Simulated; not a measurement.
## λ, α²F and ρ(T) of ScGa3 (Pm-3m)

The plan: relax ScGa3 (Pm-3m), check its phonons, and, if the lattice is stable, compute its Eliashberg function and ρ(T).

Main program and level: unnamed code; DFT PBEsol, scalar-relativistic, plane waves, PAW.

**Measured values to reproduce.**

For ScGa3 (Ga-flux-grown single crystal, annealed), “Type-I superconductivity in ScGa3 and LuGa3 single crystals” (2012, arxiv:1205.6836) gives, by specific heat, linear fit of Cp/T vs T^2: Sommerfeld coefficient γ (normal-state electronic specific heat coefficient (H = 240 Oe), per …) 7.03 ± 0.08 mJ/(mol K²).

Report form: the programs' logs are mostly left out.

### 1. The structure

Symmetry: Pm-3m, No. 221, cubic system. The conventional cell has a = 4.095 Å, b = 4.095 Å, c = 4.095 Å, α = 90.00°, β = 90.00°, γ = 90.00°. Nearest to Sc lie 12 Ga at 2.90 Å. Ga has 4 Sc at 2.90 Å and 8 Ga at 2.90 Å nearest. Farther neighbours are not listed.

Coordinates:

```cif
data_structure
_symmetry_space_group_name_H-M 'P 1'
_symmetry_Int_Tables_number 1
_cell_length_a 4.0950
_cell_length_b 4.0950
_cell_length_c 4.0950
_cell_angle_alpha 90.000
_cell_angle_beta 90.000
_cell_angle_gamma 90.000
_cell_volume 68.67
loop_
_atom_site_label
_atom_site_type_symbol
_atom_site_fract_x
_atom_site_fract_y
_atom_site_fract_z
_atom_site_occupancy
Sc1 Sc 0.00000 0.00000 0.00000 1
Ga2 Ga 0.00000 0.50000 0.50000 1
Ga3 Ga 0.50000 0.00000 0.50000 1
Ga4 Ga 0.50000 0.50000 0.00000 1
```

### 2. Relaxing cell and atoms

Lattice constant and positions set the bands and the force constants, so the cell is relaxed first.

Input file input.yaml:

```yaml
crystal:
  lattice:
    - [4.095, 0.0, 0.0]
    - [0.0, 4.095, 0.0]
    - [0.0, 0.0, 4.095]
  atoms:
    - { symbol: Sc, position: [0.0, 0.0, 0.0] }
    - { symbol: Ga, position: [0.0, 0.5, 0.5] }
    - { symbol: Ga, position: [0.5, 0.0, 0.5] }
    - { symbol: Ga, position: [0.5, 0.5, 0.0] }
kpoints:
  mp_grid: { grid: [8, 8, 8] }
hamiltonian:
  xc: pbesol
scf:
  occupations: { method: gaussian, width: 0.1 }
output:
  forces: true
  stress: true
  eigenvalues: true
relax:
  adjacent_minimum: "off"
  f_tol: 0.005
  max_steps: 80
  cell: { stress_tol: 0.05 }
```

Command:

```
dft run input.yaml --threads 16 --pin off --max-ram 122880MiB --backend cuda --events-out ev --progress --plain --runs-dir out
```

The job ended after 2.9 s (1 × NVIDIA GB200 with 16 threads of Arm Neoverse V2, shared host; peak memory 1 GiB; 6.6 s of CPU time).

Step by step:

| step | energy less that of the first step (eV) | largest force component (eV/Å) | pressure (GPa) | volume (Å³) |
| --- | --- | --- | --- | --- |
| 1 | 0.0000 | 0.0000 | -2.44 | 68.67 |
| 2 | -0.0128 | 0.0000 | 1.39 | 65.45 |
| 3 | -0.0172 | 0.0000 | -0.05 | 66.58 |
| 4 | -0.0172 | 0.0000 | 0.00 | 66.54 |
| 5* | -0.0166 | 0.0000 | 0.00 | 66.54 |

Relaxation steps marked * repeat the geometry before them on a plane-wave basis chosen anew for their cell, so energy and pressure can jump there.

Forces are held to the 48 operations that the run works with; a distortion that breaks them can't arise in this run.

| conventional cell, symmetrised | before | after | change |
| --- | --- | --- | --- |
| a (Å) | 4.095 | 4.052 | -1.0 % |
| b (Å) | 4.095 | 4.052 | -1.0 % |
| c (Å) | 4.095 | 4.052 | -1.0 % |
| volume (Å³/atom) | 17.17 | 16.63 | -3.1 % |

Final coordinates:

```xyz
4
Lattice="4.0522 0.0000 0.0000 0.0000 4.0522 0.0000 0.0000 0.0000 4.0522" Properties=species:S:1:pos:R:3 pbc="T T T"
Sc    0.0000    0.0000    0.0000
Ga    0.0000    2.0261    2.0261
Ga    2.0261    0.0000    2.0261
Ga    2.0261    2.0261    0.0000
```

Numbers from this step:

| Quantity | Value |
| --- | --- |
| pressure | -7.74e-4 GPa |
| volume per atom | 16.63 Å³/atom |
| metallic on mesh | yes |
| gap on the k-mesh | 0 eV |

The largest force is now zero by symmetry and the largest stress component 7.7e-4 GPa, small enough for phonons.

### 3. Coupling and resistivity: q 3×3×3, k 9×9×9, scattering 12×12×12

Phonons, couplings and the Boltzmann equation in one run.

Input file input.yaml:

```yaml
crystal:
  lattice:
    - [4.0522007287, 0.0, 0.0]
    - [0.0, 4.0522007287, 0.0]
    - [0.0, 0.0, 4.0522007287]
  atoms:
    - { symbol: Sc, position: [0.0, 0.0, 0.0] }
    - { symbol: Ga, position: [0.0, 0.5, 0.5] }
    - { symbol: Ga, position: [0.5, 0.0, 0.5] }
    - { symbol: Ga, position: [0.5, 0.5, 0.0] }
kpoints:
  mp_grid: { grid: [9, 9, 9] }
hamiltonian:
  xc: pbesol
scf:
  occupations: { method: methfessel_paxton, width: 0.2 }
output:
  eigenvalues: true
phonons:
  method: dfpt
  qmesh: [3, 3, 3]
  temperatures: { t_max: 1000, t_step: 50 }
  qpath:
    path:
      - [[0.0, 0.0, 0.0], [0.0, 0.5, 0.0], [0.5, 0.5, 0.0], [0.0, 0.0, 0.0], [0.5, 0.5, 0.5], [0.0, 0.5, 0.0]]
      - [[0.5, 0.5, 0.5], [0.5, 0.5, 0.0]]
    npoints: 6
  electrical_resistivity:
    mesh: [12, 12, 12]
    temperatures: [20.0, 50.0, 80.0, 100.0, 150.0, 200.0, 273.0, 300.0, 400.0, 500.0, 600.0, 800.0]
  superconductivity: { mesh: [12, 12, 12] }
```

It took 28 s on 1 × NVIDIA GB200 with 16 threads; peak memory 5.9 GiB.

This step gave:

```
zero-point energy                                                              : 0.1137 eV/cell
share of imaginary modes in the plain interpolation between solved wavevectors : 0
highest frequency, solved or plainly interpolated                              : 257.9 cm⁻¹
Debye temperature (second moment)                                              : 302 K
resistivity at 300 K                                                           : 10.78 μΩ cm
coupling constant λ                                                            : 0.4466
density of states at the Fermi level                                           : 0.7888 states/eV a spin and cell
log mean phonon energy ħω_log                                                  : 16.93 meV
transport coupling constant λ_tr                                               : 0.4486, 0.4486, 0.4486 (xx, yy, zz)
Drude plasma energy                                                            : 6.913, 6.913, 6.913 eV (xx, yy, zz)
resistivity times mean free path                                               : 9.609, 9.609, 9.609 × 10⁻¹⁶ Ω m² (xx, yy, zz)
second-moment phonon energy ħω₂                                                : 20.17 meV
```

The Eliashberg function α²F has structure finer than the step of the table below, so its rows give means over 1 meV, whole bins alone (the curve runs from 0.127 to 32.5 meV). Peaks (meV: height): α²F 10.1: 0.128, 14.4: 0.468, 15.1: 0.471, 18.5: 0.388, 20.0: 0.254, 27.6: 0.460, 29.9: 0.628; α²F tr 10.1: 0.141, 14.4: 0.620, 15.1: 0.553, 18.7: 0.393, 20.0: 0.277, 27.6: 0.432, 29.9: 0.575.

The Eliashberg function α²F by phonon energy; means over each step:

| phonon energy (meV) | α²F | α²F tr |
| --- | --- | --- |
| 1 | 5.3e-5 | 2.8e-5 |
| 2 | 6.5e-4 | 5.3e-4 |
| 3 | 0.00293 | 0.00226 |
| 4 | 0.00671 | 0.00523 |
| 5 | 0.0130 | 0.0104 |
| 6 | 0.0195 | 0.0163 |
| 7 | 0.0278 | 0.0254 |
| 8 | 0.0418 | 0.0423 |
| 9 | 0.0606 | 0.0642 |
| 10 | 0.102 | 0.110 |
| 11 | 0.0739 | 0.0732 |
| 12 | 0.0501 | 0.0461 |
| 13 | 0.0375 | 0.0341 |
| 14 | 0.162 | 0.197 |
| 15 | 0.328 | 0.394 |
| 16 | 0.227 | 0.241 |
| 17 | 0.276 | 0.269 |
| 18 | 0.335 | 0.317 |
| 19 | 0.267 | 0.281 |
| 20 | 0.205 | 0.223 |
| 21 | 0.140 | 0.147 |
| 22 | 0.00343 | 0.00250 |
| 23 | 0 | 0 |
| 24 | 0 | 0 |
| 25 | 0 | 0 |
| 26 | 0.00811 | 0.00595 |
| 27 | 0.170 | 0.148 |
| 28 | 0.317 | 0.299 |
| 29 | 0.285 | 0.270 |
| 30 | 0.568 | 0.520 |
| 31 | 0.386 | 0.328 |

Resistivity, by row:

| T (K) | ρ_xx (μΩ cm) | ρ_yy | ρ_zz | ρ by Ziman's lowest order, mean | ρ by relaxation times, mean | within 2 % of the coarser mesh |
| --- | --- | --- | --- | --- | --- | --- |
| 20 | 0.02078 | 0.02078 | 0.02078 | 0.03398 | 0.0235 | no |
| 50 | 0.507 | 0.507 | 0.507 | 0.6291 | 0.5125 | no |
| 80 | 1.592 | 1.592 | 1.592 | 1.758 | 1.587 | no |
| 100 | 2.446 | 2.446 | 2.446 | 2.601 | 2.438 | no |
| 150 | 4.627 | 4.627 | 4.627 | 4.733 | 4.625 | no |
| 200 | 6.735 | 6.735 | 6.735 | 6.811 | 6.743 | no |
| 273 | 9.703 | 9.703 | 9.703 | 9.763 | 9.724 | no |
| 300 | 10.78 | 10.78 | 10.78 | 10.84 | 10.81 | no |
| 400 | 14.73 | 14.73 | 14.73 | 14.79 | 14.77 | no |
| 500 | 18.63 | 18.63 | 18.63 | 18.71 | 18.69 | no |
| 600 | 22.52 | 22.52 | 22.52 | 22.61 | 22.58 | no |
| 800 | 30.21 | 30.21 | 30.21 | 30.35 | 30.29 | no |

By its own test the run is not converged in the mesh. λ = 0.447 and 10.8 μΩ cm at 300 K. The run's own test puts 31 % between its two finest meshes on the component of the resistivity at 300 K that moves most, so it is not converged. By the run's own test λ moves by 16 % between its two finest scattering meshes.

[end of part 1 of 2]

[Logs are printed without paths, hosts, clocks, repeated set-up lines and the standing remarks that a program may print on its own settings, such as how far it seeks lower states.]

[Hosts, paths, dates, database ids (printed as entryN), source tags and the programs' standing remarks are cut or masked in the printed files.]
